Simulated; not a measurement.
## S_O in SrLaAlO4 (I4mm), charge −1

Wanted: the geometry of S_O at charge −1 in SrLaAlO4 (I4mm), and the states that it brings. We take a cell of 28 host atoms with 1 O taken out and 1 S put in.

Calculated with an electronic-structure code; plane-wave PAW DFT, PBEsol; relaxation and single points of a defect supercell at fixed charge in a uniform background.

## (1) Set-up

The cell holds 28 atoms: 4 Sr, 4 La, 4 Al, 1 S and 15 O. Its edges and angles: a = 7.506 Å, b = 7.506 Å, c = 6.750 Å, α = 106.1°, β = 106.1°, γ = 90.0°. It derives from SrLaAlO4 (space group I4mm). Nearest the centre at fractional (0.419, 0.419, 0.678): S4 at 0.00 Å, Al24 at 2.06 Å, Sr1 at 2.44 Å, La23 at 2.66 Å, La16 at 2.66 Å, La9 at 2.66 Å, La2 at 2.66 Å, O6 at 2.71 Å. The cell carries charge −1.

The host's dielectric constants go in as inputs: (4.33, 4.33, 4.43) for the electrons alone, (22.40, 22.40, 18.57) with the ions, computed on the host (DFPT, PBEsol).

The cell's shortest repeat is 6.8 Å.

The total moment is held at 1 μB.

## (2) Relaxing the atoms, PBEsol

Each atom starts 0.05 Å or so off its site in a random direction: a symmetric start keeps its symmetry, and would miss off-centre moves and Jahn–Teller distortions. Forces are taken at the zone centre alone. The cell holds 1 electron more than the neutral one, with a uniform background that keeps it neutral on the whole. The electron count is odd, so at least one spin is unpaired; this run locks the moment at 1 μB.

The input, qm1_M1.relax/input.yaml:

```yaml
crystal:
  lattice:
    - [0.0, -7.50578578, 0.0]
    - [7.50578578, 0.0, 0.0]
    - [-1.87644644, 1.87644644, 6.20683091]
  atoms:
    - { symbol: Sr, position: [0.32110267, 0.32110267, 0.28441067] }
    - { symbol: La, position: [0.17910726, 0.17910726, 0.71642904] }
    - { symbol: Al, position: [0.00252538, 0.00252538, 0.01010151] }
    - { symbol: S, position: [0.41941923, 0.41941923, 0.67767692] }
    - { symbol: O, position: [0.08194989, 0.08194989, 0.32779955] }
    - { symbol: O, position: [0.49794804, 0.24794804, 0.99179215] }
    - { symbol: O, position: [0.24794804, 0.49794804, 0.99179215] }
    - { symbol: Sr, position: [0.32110267, 0.82110267, 0.28441067] }
    - { symbol: La, position: [0.17910726, 0.67910726, 0.71642904] }
    - { symbol: Al, position: [0.00252538, 0.50252538, 0.01010151] }
    - { symbol: O, position: [0.41941923, 0.91941923, 0.67767692] }
    - { symbol: O, position: [0.08194989, 0.58194989, 0.32779955] }
    - { symbol: O, position: [0.49794804, 0.74794804, 0.99179215] }
    - { symbol: O, position: [0.24794804, 0.99794804, 0.99179215] }
    - { symbol: Sr, position: [0.82110267, 0.32110267, 0.28441067] }
    - { symbol: La, position: [0.67910726, 0.17910726, 0.71642904] }
    - { symbol: Al, position: [0.50252538, 0.00252538, 0.01010151] }
    - { symbol: O, position: [0.91941923, 0.41941923, 0.67767692] }
    - { symbol: O, position: [0.58194989, 0.08194989, 0.32779955] }
    - { symbol: O, position: [0.99794804, 0.24794804, 0.99179215] }
    - { symbol: O, position: [0.74794804, 0.49794804, 0.99179215] }
    - { symbol: Sr, position: [0.82110267, 0.82110267, 0.28441067] }
    - { symbol: La, position: [0.67910726, 0.67910726, 0.71642904] }
    - { symbol: Al, position: [0.50252538, 0.50252538, 0.01010151] }
    - { symbol: O, position: [0.91941923, 0.91941923, 0.67767692] }
    - { symbol: O, position: [0.58194989, 0.58194989, 0.32779955] }
    - { symbol: O, position: [0.99794804, 0.74794804, 0.99179215] }
    - { symbol: O, position: [0.74794804, 0.99794804, 0.99179215] }
  host:
    repeats: [2, 2, 1]
    atoms:
      - { symbol: Sr, position: [0.64220534, 0.64220534, 0.28441067] }
      - { symbol: La, position: [0.35821452, 0.35821452, 0.71642904] }
      - { symbol: Al, position: [0.00505076, 0.00505076, 0.01010151] }
      - { symbol: O, position: [0.83883846, 0.83883846, 0.67767692] }
      - { symbol: O, position: [0.16389978, 0.16389978, 0.32779955] }
      - { symbol: O, position: [0.99589607, 0.49589607, 0.99179215] }
      - { symbol: O, position: [0.49589607, 0.99589607, 0.99179215] }
total_charge: -1
basis:
  ecutwfc: 420
  xc_grid: 2
hamiltonian:
  xc: pbesol
  pseudopotentials: { kind: paw, paw: { folder: soft_1 }, xc_functional: pbe }
kpoints:
  mp_grid: { grid: [1, 1, 1] }
magnetization:
  spin_polarized: true
  initial_magnetization: 1
  spin_locking: { lock_magnetization: hard }
scf:
  occupations: { method: fixed }
  max_iter: 100
output:
  forces: true
  charged_corrections:
    epsilon: [4.33, 4.33, 4.43]
    static_epsilon: [22.4, 22.4, 18.57]
    defect_position: [0.419419, 0.419419, 0.677677]
relax:
  f_tol: 0.02
  max_steps: 80
  random_displacement: { amplitude: 0.05, seed: 1136 }
checkpoint:
  write: "../qm1_M1.relax.run"
  compress: false
  write_wavefunctions: true
  write_every: 100000
```

Run with:

```sh
$ dft run input.yaml --threads 4 --pin off --max-ram 15073MiB --backend cpu --events-out ev --progress --plain --runs-dir out
```

Numbers of over 12 decimals in the logs are rounded to 6 here.

The program printed:

```text
[... repeated set-up lines and file paths are left out, and long positions are rounded to six places ...]
Engine: dft, aarch64-unknown-linux-gnu
Pseudopotentials: kind: paw
Pseudopotential: Sr, paw, valence charge 10, recommended cutoff 420 eV (normal), soft_1/Sr.paw
Pseudopotential: La, paw, valence charge 11, recommended cutoff 420 eV (normal), soft_1/La.paw
Pseudopotential: Al, paw, valence charge 3, recommended cutoff 420 eV (normal), soft_1/Al.paw
Pseudopotential: S, paw, valence charge 6, recommended cutoff 420 eV (normal), soft_1/S.paw
Pseudopotential: O, paw, valence charge 6, recommended cutoff 420 eV (normal), soft_1/O.paw
Functional definition: PBEsol
  exchange = pbesol_x
  correlation = pbesol_c
Crystal: 28 atoms, lattice volume = 349.673 Å³
Basis set: ecut = 420 eV, 6833 PW (Γ), exchange–correlation on 108×108×96 points (8 copies of the dense FFT grid, shifted against one another)
Bands: 125, of which v1, the nominal top of the filled ones, is band 97 counted from 1 (96 counted from 0)
Symmetry: 1 space group operations
k-points: 1
Non-local potential: Sr, projectors of the file, l = 0: 3, l = 1: 2, l = 2: 2
Non-local potential: La, projectors of the file, l = 0: 3, l = 1: 2, l = 2: 2, l = 3: 3
Non-local potential: Al, projectors of the file, l = 0: 2, l = 1: 2, l = 2: 1
Non-local potential: S, projectors of the file, l = 0: 2, l = 1: 2, l = 2: 1
Non-local potential: O, projectors of the file, l = 0: 2, l = 1: 2, l = 2: 1
PAW form: soft (Blöchl's): semilocal exchange-correlation on the pseudo side does not see the compensation charge
PAW frozen core: Sr, regenerated for the run's functional, and the local potential with it (the file was generated under x = pbe(κ = 0.804, μ = 0.219515), c = pbe(β = 0.066725))
PAW frozen core: La, regenerated for the run's functional, and the local potential with it (the file was generated under x = pbe(κ = 0.804, μ = 0.219515), c = pbe(β = 0.066725))
PAW frozen core: Al, regenerated for the run's functional, and the local potential with it (the file was generated under x = pbe(κ = 0.804, μ = 0.219515), c = pbe(β = 0.066725))
PAW frozen core: S, regenerated for the run's functional, and the local potential with it (the file was generated under x = pbe(κ = 0.804, μ = 0.219515), c = pbe(β = 0.066725))
PAW frozen core: O, regenerated for the run's functional, and the local potential with it (the file was generated under x = pbe(κ = 0.804, μ = 0.219515), c = pbe(β = 0.066725))
PAW one-centre angular grid: Sr, 110 points (default); XC on 64 Gauss nodes
PAW one-centre angular grid: La, 590 points (default); XC on 64 Gauss nodes
PAW one-centre angular grid: Al, 110 points (default); XC on 64 Gauss nodes
PAW one-centre angular grid: S, 110 points (default); XC on 64 Gauss nodes
PAW one-centre angular grid: O, 110 points (default); XC on 64 Gauss nodes
Initial density: superposition of atomic densities (chi_scale 0.1, normalization cell, long waves kept (reshape's long-wave potential 0.19 eV rms))
Starting moments: Σ|m| = 1 μB on 28 of 28 sites
Initial wavefunctions: pseudopotential atomic-orbital guess
Functional: x = pbesol(κ = 0.804, μ = 0.123457), c = pbesol(β = 0.046)
SCF iter   1: F=—  HF=-50052.722059 eV  |F-HF|=—  |Δ(HF+E_count)|=         —  Δρ=4.46e-2 (↑4.46e-2 ↓4.07e-2)  dr2=4.40e1  dr2_m=6.48e-2  M=1.000 μB ∫|m|=1.029 μB  β_m=0.30  ethr=3.10e-3  ⟨swp⟩=7.0  Hψ=1044  notcnv=0  defer=42
preconditioner: auto → Resta (q_TF=auto, 2.471 Å⁻¹)  ε∞=6.5  [insulator: Δε(μ)=0.806 eV  Ē_g=11.236 eV  n_scr=86 (ndim 8)  ℏωp=26.4 eV  f_vac=0.000  ε∞_Penn≈6.5]
spin=Collinear: Resta preconditioning applied to the charge; magnetization (m = ρ↑ − ρ↓) channel mixes plain (no charge-response kernel on spin).
SCF iter   2: F=—  HF=-50046.517805 eV  |F-HF|=—  |Δ(HF+E_count)|=    6.20e0  Δρ=1.93e-2 (↑1.93e-2 ↓1.84e-2)  dr2=1.22e1  dr2_m=2.34e-2  M=1.000 μB ∫|m|=1.020 μB  β_m=0.40  ethr=3.10e-3  ⟨swp⟩=4.5  Hψ=446  notcnv=0  defer=53
SCF iter   3: F=—  HF=-50044.413473 eV  |F-HF|=—  |Δ(HF+E_count)|=    2.10e0  Δρ=1.02e-2 (↑1.02e-2 ↓1.01e-2)  dr2=3.27e0  dr2_m=6.08e-3  M=1.000 μB ∫|m|=1.064 μB  β_m=0.56  ethr=3.10e-3  ⟨swp⟩=3.0  Hψ=380  notcnv=0  defer=52
SCF iter   4: F=—  HF=-50043.538263 eV  |F-HF|=—  |Δ(HF+E_count)|=   8.75e-1  Δρ=3.09e-3 (↑3.09e-3 ↓3.08e-3)  dr2=1.24e-1  dr2_m=5.53e-4  M=1.000 μB ∫|m|=1.149 μB  β_m=0.68  ethr=1.70e-3  ⟨swp⟩=5.0  Hψ=540  notcnv=0  defer=51
SCF iter   5: F=—  HF=-50043.522882 eV  |F-HF|=—  |Δ(HF+E_count)|=   1.54e-2  Δρ=1.82e-3 (↑1.81e-3 ↓1.82e-3)  dr2=3.30e-2  dr2_m=8.62e-5  M=1.000 μB ∫|m|=1.167 μB  β_m=0.65  ethr=6.41e-5  ⟨swp⟩=4.0  Hψ=409  notcnv=0  defer=52
SCF iter   6: F=—  HF=-50043.517670 eV  |F-HF|=—  |Δ(HF+E_count)|=   5.21e-3  Δρ=4.01e-4 (↑3.76e-4 ↓4.01e-4)  dr2=1.82e-3  dr2_m=2.16e-5  M=1.000 μB ∫|m|=1.175 μB  β_m=0.69  ethr=1.71e-5  ⟨swp⟩=3.0  Hψ=391  notcnv=0  defer=53
SCF iter   7: F=—  HF=-50043.517554 eV  |F-HF|=—  |Δ(HF+E_count)|=   1.16e-4  Δρ=1.89e-4 (↑1.89e-4 ↓1.55e-4)  dr2=3.58e-4  dr2_m=4.10e-6  M=1.000 μB ∫|m|=1.175 μB  β_m=0.80  ethr=9.42e-7  ⟨swp⟩=2.5  Hψ=392  notcnv=0  defer=53
SCF iter   8: F=—  HF=-50043.517566 eV  |F-HF|=—  |Δ(HF+E_count)|=   1.16e-5  Δρ=9.60e-5 (↑9.60e-5 ↓9.51e-5)  dr2=1.03e-4  dr2_m=2.50e-7  M=1.000 μB ∫|m|=1.177 μB  β_m=0.71  ethr=1.86e-7  ⟨swp⟩=2.0  Hψ=390  notcnv=0  defer=53
SCF iter   9: F=—  HF=-50043.517551 eV  |F-HF|=—  |Δ(HF+E_count)|=   1.54e-5  Δρ=2.89e-5 (↑2.73e-5 ↓2.89e-5)  dr2=1.11e-5  dr2_m=5.83e-8  M=1.000 μB ∫|m|=1.177 μB  β_m=0.76  ethr=5.33e-8  ⟨swp⟩=2.0  Hψ=359  notcnv=0  defer=53
SCF iter  10: F=-50043.517549 eV  HF=-50043.517550 eV  |F-HF|=5.33e-7  |Δ(HF+E_count)|=   6.01e-7  Δρ=9.29e-6 (↑9.29e-6 ↓8.43e-6)  dr2=1.25e-6  dr2_m=5.47e-9  M=1.000 μB ∫|m|=1.177 μB  ethr=5.18e-9  ⟨swp⟩=4.5  Hψ=742  notcnv=0
SCF 1 converged in 10 iterations: F = -50043.517549 eV  dr2 = 1.25e-6
  greatest PAW one-centre occupation: 0.987 electrons in one spin orbital (limit 2), on the Sr atom at site 0 (counted from 0), in its partial waves of l = 0
relax step   1: F+E_penalty+E_count = -50043.51754943 eV  Δ(F+E_penalty+E_count) = +0.000e0 eV  max|allowed force component| = 5.175e0 eV/Å  Δτ_max = 0.0000 Å  (10 SCF iters, dr2 threshold 1.00e-5 eV, accepted)
[... the SCF cycles and remarks between the steps are left out from here to the last step ...]
relax step   2: F+E_penalty+E_count = -50044.85152049 eV  Δ(F+E_penalty+E_count) = -1.334e0 eV  max|allowed force component| = 1.386e0 eV/Å  Δτ_max = 0.1964 Å  (7 SCF iters, dr2 threshold 1.00e-4 eV, accepted)
[...]
SCF iter   3: F=—  HF=-50045.204706 eV  |F-HF|=—  |Δ(HF+E_count)|=   6.21e-6  Δρ=2.67e-5 (↑2.67e-5 ↓2.64e-5)  dr2=7.35e-6  dr2_m=2.45e-8  M=1.000 μB ∫|m|=1.183 μB  β_m=0.57  ethr=2.62e-8  ⟨swp⟩=2.0  Hψ=351  notcnv=0  defer=52
SCF iter   4: F=—  HF=-50045.204705 eV  |F-HF|=—  |Δ(HF+E_count)|=   1.17e-6  Δρ=5.81e-6 (↑5.81e-6 ↓5.76e-6)  dr2=3.47e-7  dr2_m=2.85e-9  M=1.000 μB ∫|m|=1.183 μB  β_m=0.72  ethr=3.81e-9  ⟨swp⟩=2.0  Hψ=363  notcnv=0  defer=52
iter 5 did not close the SCF: its close was put off for a magnetic moment that had not settled (scf_convergence_deferred on its scf_iter line)
SCF iter   5: F=-50045.204705 eV  HF=-50045.204705 eV  |F-HF|=2.08e-8  |Δ(HF+E_count)|=   2.36e-8  Δρ=2.31e-6 (↑2.31e-6 ↓2.27e-6)  dr2=5.78e-8  dr2_m=2.90e-10  M=1.000 μB ∫|m|=1.183 μB  β_m=0.71  ethr=5.18e-11  ⟨swp⟩=5.5  Hψ=914  notcnv=0
SCF iter   6: F=-50045.204705 eV  HF=-50045.204705 eV  |F-HF|=4.90e-9  |Δ(HF+E_count)|=   2.12e-9  Δρ=9.87e-7 (↑9.87e-7 ↓9.43e-7)  dr2=1.04e-8  dr2_m=3.76e-11  M=1.000 μB ∫|m|=1.183 μB  ethr=3.00e-11  ⟨swp⟩=2.0  Hψ=804  notcnv=0
SCF 7 converged in 6 iterations: F = -50045.204705 eV  dr2 = 1.04e-8
relax step   7: F+E_penalty+E_count = -50045.20470518 eV  Δ(F+E_penalty+E_count) = -1.473e-4 eV  max|allowed force component| = 4.035e-3 eV/Å  Δτ_max = 0.0040 Å  (6 SCF iters, accepted)
NSCF: frozen V_eff on 1 k-points
the band table was solved once a step of the walk had ended and its energy, with any forces and stress, was formed, with the checks that follow a solve (1403 applications of the Hamiltonian). They found nothing against the state; [...]
SCF converged after 6 iterations
Stability checked in part: among states of this total moment the steps that led to this state did not find it unstable. No probe was made; neither looks for a lower state of another moment (fixed_total_moment; see scf.lower_state_search)
Magnetization: 1.0000 μB (97.0000 up, 96.0000 down)
Absolute magnetization: 1.1967 μB (∫|ρ↑−ρ↓|, with the PAW one-centre terms)
Spin contamination: 0.0020 ħ² per cell (⟨S²⟩ above its minimum at these occupations)
Per-site moments (μB) at R_I (Å): [(-0.000462438, 0.994355), (0.060895, 0.975038), (-0.000225709, 0.764590), [... 25 left out ...]
Free energy (F): -50045.204705 eV
Harris-Foulkes:  -50045.204705 eV  (|F-HF|=4.90e-9)
Internal energy: -50045.204705 eV  (E = F + TS)
E sigma→0 (E₀):  -50045.204705 eV
Fermi energy:    13.433330 (↑ 13.433330, ↓ 10.522797) eV
--- Per-component energies (eV) ---
  E_band       = 126.287144
  E_kinetic    = 4498.822972
  E_local      = -7602.594402  (includes V_loc(G=0)·N_el)
  E_nonlocal   = 2161.923164
  E_hartree    = 2522.505739
  E_xc         = -2609.380968
  E_vxc        = -2825.865828  (∫ρ·V_xc dr)
  E_paw        = -36656.521192  (= ΣΔE_a)
  E_vpaw       = -1151.022943  (= ΣTr[D̂ρ^β])
  E_aug_tail   = 0.011562  (compensation charges beyond the density's cutoff)
  E_ewald      = -12361.852942
  E_core_change = 1.881361  (= ΣΔE_core)
  E_smearing   = -0.000000  (= −TS)
  E_closure    = -0.000000  (closes the sum)
  E_deformation_potential = -21.829028  (in the stress; not in F)
  Σ components = -50045.204705   (vs F -50045.204705, Δ=0.00e0)
--- Forces (eV/Å), atoms counted from 1 ---
  atom   1  Sr     0.00339099    -0.00336497    -0.00052700
  atom   2  La    -0.00226881     0.00254518     0.00350526
  atom   3  Al    -0.00237493     0.00200155     0.00068967
  atom   4  S      0.00082458    -0.00052239     0.00001719
  atom   5  O      0.00234064    -0.00238209     0.00098245
  atom   6  O     -0.00230680     0.00245765     0.00326383
  atom   7  O     -0.00238864     0.00230832     0.00313242
  atom   8  Sr    -0.00139578     0.00142313    -0.00304106
  atom   9  La    -0.00003336    -0.00077206     0.00158871
  atom  10  Al     0.00166155     0.00167719     0.00056626
  atom  11  O      0.00094925     0.00020520     0.00027601
  atom  12  O     -0.00020197    -0.00207326     0.00029090
  atom  13  O      0.00059039     0.00121159    -0.00393175
  atom  14  O      0.00075252    -0.00078540    -0.00093179
  atom  15  Sr    -0.00133322     0.00173855    -0.00239696
  atom  16  La     0.00100241     0.00096687     0.00155471
  atom  17  Al    -0.00135881    -0.00208666     0.00002068
  atom  18  O     -0.00077984    -0.00202181     0.00034036
  atom  19  O      0.00258166     0.00049347    -0.00094618
  atom  20  O      0.00078127    -0.00171864    -0.00062552
  atom  21  O     -0.00083704    -0.00107463    -0.00403475
  atom  22  Sr     0.00057646    -0.00081318    -0.00084847
  atom  23  La    -0.00399342     0.00355774    -0.00357233
  atom  24  Al    -0.00121185     0.00176795     0.00233929
  atom  25  O      0.00229878    -0.00232907    -0.00098897
  atom  26  O      0.00171575    -0.00140839    -0.00054881
  atom  27  O      0.00106562    -0.00016126     0.00203674
  atom  28  O     -0.00003422    -0.00086160     0.00178375
  max |Σ_I F_I| component: 2.10e-5 eV/Å
--- Charged-cell corrections in eV (Makov–Payne, q = -1.000 e, ε = [22.400, 22.400, 18.570]) ---
  F (periodic)     = -50045.204705  (uncorrected; the corrections below are reported, never added to it)
  E_corr1          = +0.138713  (monopole, q²α_M/2ε̄L, of the cell on which ε is isotropic)
  F Makov-Payne    = -50045.065993  (F + E_corr1; no measured alignment; for a localised charge, not one spread in a band: unchecked)
  no potential alignment in this run, which stands beside a crystal: run the host's input off dft write-host-input, and read the two finished runs by dft place-levels (neither reads a slab, a wire or a sheet, whose cell leaves a vacuum)
--- Band table (eV) ---
  k-point 0 ↑: bands = ["-21.7541", "-21.7444", "-21.5502", "-21.4034", [... 117 left out ...] "15.8268", "15.8634", "15.8698", "15.9589"]
  k-point 0 ↓: bands = ["-21.7533", "-21.7437", "-21.5496", "-21.4039", [... 117 left out ...] "15.8885", "15.8999", "15.9361", "16.0100"]
--- Relaxed structure (7 steps of the walk, 7 accepted, 0 SCFs on fresh bases) ---
  F+E_penalty+E_count = -50045.20470518 eV   max|allowed force component| = 4.035e-3 eV/Å
  atoms:
    - { symbol: Sr, position: [0.307036, 0.308158, 0.239164] }
    - { symbol: La, position: [0.169236, 0.170316, 0.705566] }
    - { symbol: Al, position: [0.000229, 0.001329, 0.013167] }
    - { symbol: S, position: [0.409472, 0.410552, 0.645024] }
    - { symbol: O, position: [0.075258, 0.076372, 0.324745] }
    - { symbol: O, position: [0.503249, 0.251010, 1.003340] }
    - { symbol: O, position: [0.249905, 0.504343, 1.003307] }
    - { symbol: Sr, position: [0.319700, 0.821679, 0.287381] }
    - { symbol: La, position: [0.172101, 0.686190, 0.710805] }
    - { symbol: Al, position: [-0.000257, 0.505017, 0.009500] }
    - { symbol: O, position: [0.418814, 0.921215, 0.680378] }
    - { symbol: O, position: [0.075558, 0.588066, 0.326130] }
    - { symbol: O, position: [0.499633, 0.751130, 1.001316] }
    - { symbol: O, position: [0.246568, 0.996025, 0.994489] }
    - { symbol: Sr, position: [0.820589, 0.320795, 0.287372] }
    - { symbol: La, position: [0.685106, 0.173195, 0.710804] }
    - { symbol: Al, position: [0.503916, 0.000850, 0.009527] }
    - { symbol: O, position: [0.920074, 0.419950, 0.680376] }
    - { symbol: O, position: [0.586998, 0.076628, 0.326157] }
    - { symbol: O, position: [0.994909, 0.247661, 0.994455] }
    - { symbol: O, position: [0.750032, 0.500734, 1.001337] }
    - { symbol: Sr, position: [0.819217, 0.820317, 0.281562] }
    - { symbol: La, position: [0.685051, 0.686157, 0.713132] }
    - { symbol: Al, position: [0.509235, 0.510327, 0.031460] }
    - { symbol: O, position: [0.917562, 0.918645, 0.672468] }
    - { symbol: O, position: [0.587214, 0.588326, 0.332688] }
    - { symbol: O, position: [0.997538, 0.750179, 0.994377] }
    - { symbol: O, position: [0.749076, 0.998639, 0.994373] }
```

Elapsed: 21 s, on 4 threads of Arm Neoverse V1, shared host; peak memory 0.7 GiB; 78 s of CPU time.

The steps of the relaxation:

```
step  energy less that of the first step (eV)  largest force component (eV/Å)
   1                                   0.0000                          5.1749
   2                                  -1.3340                          1.3863
   3                                  -1.6436                          0.5043
   4                                  -1.6813                          0.2366
   5                                  -1.6858                          0.0614
   6                                  -1.6870                          0.0240
   7                                  -1.6872                          0.0040
```

The atoms that moved most (Å, from the sites as typed, ahead of the random displacement, the mean shift of all atoms taken out):

```csv
atom,dx,dy,dz,length
Sr1,-0.015,0.015,-0.275,0.276
S4,-0.008,0.008,-0.197,0.197
Al24,0.016,-0.016,0.138,0.140
La2,-0.048,0.048,-0.062,0.092
La23,0.056,-0.056,-0.015,0.081
O6,-0.001,-0.024,0.077,0.081
O7,0.024,0.001,0.077,0.081
La16,-0.037,-0.061,-0.029,0.077
```

Final coordinates:

```xyz
28
Lattice="0.0000 -7.5058 0.0000 7.5058 0.0000 0.0000 -1.8764 1.8764 6.2068" Properties=species:S:1:pos:R:3 pbc="T T T"
Sr    1.8642   -1.8558    1.4844
La   -0.0456    0.0537    4.3793
Al   -0.0147    0.0230    0.0817
S     1.8712   -1.8631    4.0036
O    -0.0361    0.0445    2.0156
O     0.0013   -1.8946    6.2276
O     1.9028    0.0069    6.2274
Sr    5.6281   -1.8603    1.7837
La    3.8166    0.0420    4.4118
Al    3.7727    0.0198    0.0590
O     5.6377   -1.8668    4.2230
O     3.8019    0.0448    2.0242
O     3.7589   -1.8712    6.2150
O     5.6098    0.0154    6.1726
Sr    1.8686   -5.6199    1.7837
La   -0.0338   -3.8085    4.4118
Al   -0.0115   -3.7644    0.0591
O     1.8754   -5.6292    4.2230
O    -0.0369   -3.7939    2.0244
O    -0.0072   -5.6015    6.1724
O     1.8794   -3.7506    6.2151
Sr    5.6288   -5.6205    1.7476
La    3.8120   -3.8037    4.4263
Al    3.7714   -3.7632    0.1953
O     5.6333   -5.6252    4.1739
O     3.7916   -3.7832    2.0649
O     3.7648   -5.6214    6.1719
O     5.6297   -3.7565    6.1719
```

The largest force component ends at 0.0040 eV/Å, within the tolerance of 0.02 eV/Å. The energy fell by 1.69 eV, counted from the randomly displaced start.

Neighbours of S4 at the end:

```csv
atom,distance (Å)
Al24,2.399
Sr1,2.519
La2,2.737
La16,2.753
La9,2.753
La23,2.777
O7,2.906
O6,2.906
O21,2.908
O13,2.908
```

(Continued in part 2 of 2.)

[Logs are printed without paths, hosts, clocks, repeated set-up lines and the standing remarks that a program may print on its own settings, such as how far it seeks lower states.]

[Hosts, paths, dates, database ids (printed as entryN), source tags and the programs' standing remarks are cut or masked in the printed files.]

[A defect's name tells the site on which it was built; relaxed atoms can leave that site.]

[For some hosts the program warned that the k-mesh of the response run may be too coarse for force constants and the static dielectric constant; such warnings are not shown here.]
